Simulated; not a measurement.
# Levels of theory for the phonons of WC (Qusongite, P-6m2), part 2 of 2

Which level is worth its cost for the vibrations of WC (Qusongite, P-6m2)?

DFT PBEsol, scalar-relativistic, plane waves, PAW (the session's first sound run).

So far, highest optical mode at the zone centre (no LO-TO term) (cm⁻¹): step 4 (phonons at this level, cutoff 420 eV, spin none, PBEsol, PAW) 616; step 6 (LDA, PAW, cell volume -1.6 %) 627; step 8 (PBE, PAW, cell volume +2.3 %) 598; step 10 (PBE+D3(BJ), PAW) 616.

### Step 12. Phonons at this level, cutoff 500 eV, spin none (continued)

Patterns of degenerate modes are one choice out of their space. The modes at Γ (shares of kinetic energy by element, %):

| mode | frequency (cm⁻¹) | symmetry | W % | C % |
| --- | --- | --- | --- | --- |
| 1 | 0.0 | acoustic | 94 | 6 |
| 2 | 0.0 | acoustic | 94 | 6 |
| 3 | 0.0 | acoustic | 94 | 6 |
| 4 | 569.2 | A2'' | 6 | 94 |
| 5 | 614.6 | E' | 6 | 94 |
| 6 | 614.6 | E' | 6 | 94 |

Displacements in mode 4 (569.2 cm⁻¹), the largest set to 1:
```
W1   0.00  0.00 -0.07
C2   0.00  0.00  1.00
```

Displacements in mode 6 (614.6 cm⁻¹), the largest set to 1:
```
W1  -0.07  0.00  0.00
C2   1.00  0.00  0.00
```

The highest optical mode at the zone centre (no LO-TO term) is 614.6 cm⁻¹, -1.8 cm⁻¹ against the base run, at a volume +1.3 % from the base. Acoustic zeros apart, the lowest mode solved is real, 569 cm⁻¹.

### Step 13. Relaxation at the next level, cutoff 420 eV, spin spin-orbit

PBE is the common GGA; it tends to give cells a little large. Spin-orbit coupling is switched on, since it can soften modes where heavy elements set the states near the gap or the Fermi level. The cell is relaxed at this level first, starting from the base cell; the level goes from PBEsol, PAW to PBE+SOC, PAW. More than one thing changes, so a shift can't be laid on one alone.

This step: DFT PBE, spin-orbit coupling, plane waves, PAW.

The input, input.yaml:

```yaml
crystal:
  lattice:
    - [2.898410198, 0.0, 0.0]
    - [-1.449205099, 2.5100968621, 0.0]
    - [0.0, 0.0, 2.8277797076]
  atoms:
    - { symbol: W, position: [0.0, 0.0, 0.0] }
    - { symbol: C, position: [0.6666666667, 0.3333333333, 0.5] }
kpoints:
  mp_grid: { grid: [18, 18, 16] }
hamiltonian:
  xc: pbe
  pseudopotentials: { kind: paw_fr }
scf:
  occupations: { method: methfessel_paxton, width: 0.2 }
output:
  forces: true
  stress: true
  eigenvalues: true
magnetization:
  noncollinear: true
  spin_orbit: true
relax:
  adjacent_minimum: "off"
  f_tol: 0.001
  max_steps: 60
  cell: { stress_tol: 0.01 }
```

Run with:

```console
dft run input.yaml --threads 4 --pin off --max-ram 16384MiB --backend cpu --events-out ev --progress --plain --runs-dir out
```

Elapsed: 83 s, on 4 threads of Arm Neoverse V1, shared host; peak memory 0.69 GiB.

The volume is 10.52 Å³/atom, +2.2 % against the base level.

### Step 14. Phonons at this level, cutoff 420 eV, spin spin-orbit

input.yaml, the sections that differ from step 13:

```yaml
crystal:
  lattice:
    - [2.9208376107, 0.0, 0.0]
    - [-1.4604188053, 2.5295195712, 0.0]
    - [0.0, 0.0, 2.8464546194]
  atoms:
    - { symbol: W, position: [0.0, 0.0, 0.0] }
    - { symbol: C, position: [0.6666666667, 0.3333333333, 0.5] }
output:
  eigenvalues: true
phonons:
  method: dfpt
# kpoints, hamiltonian, scf, magnetization: as in step 13
# relax: removed
```

The job ended after 2 min (4 threads; peak memory 2.6 GiB).

Patterns of degenerate modes are one choice out of their space. Modes at Γ, with each element's share of the kinetic energy:

| mode | frequency (cm⁻¹) | symmetry | W % | C % |
| --- | --- | --- | --- | --- |
| 1 | 0.0 | acoustic | 94 | 6 |
| 2 | 0.0 | acoustic | 94 | 6 |
| 3 | 0.0 | acoustic | 94 | 6 |
| 4 | 567.9 | A2'' | 6 | 94 |
| 5 | 600.5 | E' | 6 | 94 |
| 6 | 600.5 | E' | 6 | 94 |

The highest optical mode at the zone centre (no LO-TO term) is 600.5 cm⁻¹, -15.9 cm⁻¹ against the base run, at a volume +2.2 % from the base. Acoustic zeros apart, the lowest mode solved is real, 568 cm⁻¹.

### Step 15. Side by side

Times are for 4 threads of Arm Neoverse V1, shared host. The runs compared:

| no. | level | highest optical mode at the zone centre (no LO-TO term) (cm⁻¹) | volume per atom (Å³) | lowest optical zone-centre mode (cm⁻¹) | time | memory (GiB) |
| --- | --- | --- | --- | --- | --- | --- |
| 1 | PBEsol, PAW | 616.4 | 10.29 | 592.1 | 25 s | 0.89 |
| 2 | LDA, PAW | 626.9 | 10.13 | 601.4 | 25 s | 0.87 |
| 3 | PBE, PAW | 597.8 | 10.52 | 567.2 | 26 s | 0.90 |
| 4 | PBE+D3(BJ), PAW | 615.6 | 10.33 | 591.4 | 26 s | 0.89 |
| 5 | r2SCAN, PAW | 614.6 | 10.42 | 569.2 | 2.9 min | 1.7 |
| 6 | PBE+SOC, PAW | 600.5 | 10.52 | 567.9 | 2 min | 2.6 |

### Step 16. The ladder

All rungs together, with their cost.

Cost is the CPU time of the rung's last relaxation and its phonon run. Ladder, by row:

| level | volume (Å³/atom) | gap on mesh (eV) | highest optical mode at Γ (cm⁻¹) | lowest solved mode, acoustic zeros apart (cm⁻¹) | highest frequency (cm⁻¹) | zero-point energy (eV/cell) | mean ε∞ | core-minutes |
| --- | --- | --- | --- | --- | --- | --- | --- | --- |
| PBEsol, PAW | 10.29 | 0 | 616.4 | 592.1 | – | – | – | 1.9 |
| LDA, PAW | 10.13 | 0 | 626.9 | 601.4 | – | – | – | 2.9 |
| PBE, PAW | 10.53 | 0 | 597.8 | 567.2 | – | – | – | 2.9 |
| PBE+D3(BJ), PAW | 10.33 | 0 | 615.6 | 591.4 | – | – | – | 2.6 |
| r2SCAN, PAW | 10.41 | 0 | 614.6 | 569.2 | – | – | – | 12.9 |
| PBE+SOC, PAW | 10.52 | 0 | 600.5 | 567.9 | – | – | – | 13 |

### Step 17. What came out

| Quantity | Value |
| --- | --- |
| highest optical mode at the zone centre (no LO-TO term), PBEsol, PAW | 616 cm⁻¹ |
| highest optical mode at the zone centre (no LO-TO term), LDA, PAW | 627 cm⁻¹ |
| highest optical mode at the zone centre (no LO-TO term), PBE, PAW | 598 cm⁻¹ |
| highest optical mode at the zone centre (no LO-TO term), PBE+D3(BJ), PAW | 616 cm⁻¹ |
| highest optical mode at the zone centre (no LO-TO term), r2SCAN, PAW | 615 cm⁻¹ |
| highest optical mode at the zone centre (no LO-TO term), PBE+SOC, PAW | 600 cm⁻¹ |

What this shows: By the CPU time of the phonon run, the cheapest rung within 2 % of the dearest one (r2SCAN, PAW, 615 cm⁻¹) in this frequency is PBEsol, PAW (616 cm⁻¹). Cost alone does not say which rung is right; that takes a measurement or a higher method. Across the rungs the highest optical mode at the zone centre (no LO-TO term) spans 598 cm⁻¹ (PBE, PAW) to 627 cm⁻¹ (LDA, PAW), a spread of 4.7 % of the base value, while the cell spans 10.13 (LDA, PAW) to 10.52 Å³/atom (PBE, PAW). Rung by rung, a larger cell goes with a softer mode, which suggests that volume drives much of the spread. The phonon runs cost from 94 s (PBEsol, PAW) to 11 min (r2SCAN, PAW) of CPU time. The lowest optical mode at Γ spans 567 cm⁻¹ (PBE, PAW) to 601 cm⁻¹ (LDA, PAW). With no gap, or one that is small against the smearing, the frequencies hang on the k mesh and the smearing, most of all near Kohn anomalies. In the phonons the program treats the change of the C6 weights of the dispersion term with coordination only in part. These are harmonic frequencies at zero temperature: anharmonic shifts, linewidths and thermal expansion are left out.

[Logs are printed without paths, hosts, clocks, repeated set-up lines and the standing remarks that a program may print on its own settings, such as how far it seeks lower states.]

[Hosts, paths, dates, database ids (printed as entryN), source tags and the programs' standing remarks are cut or masked in the printed files.]
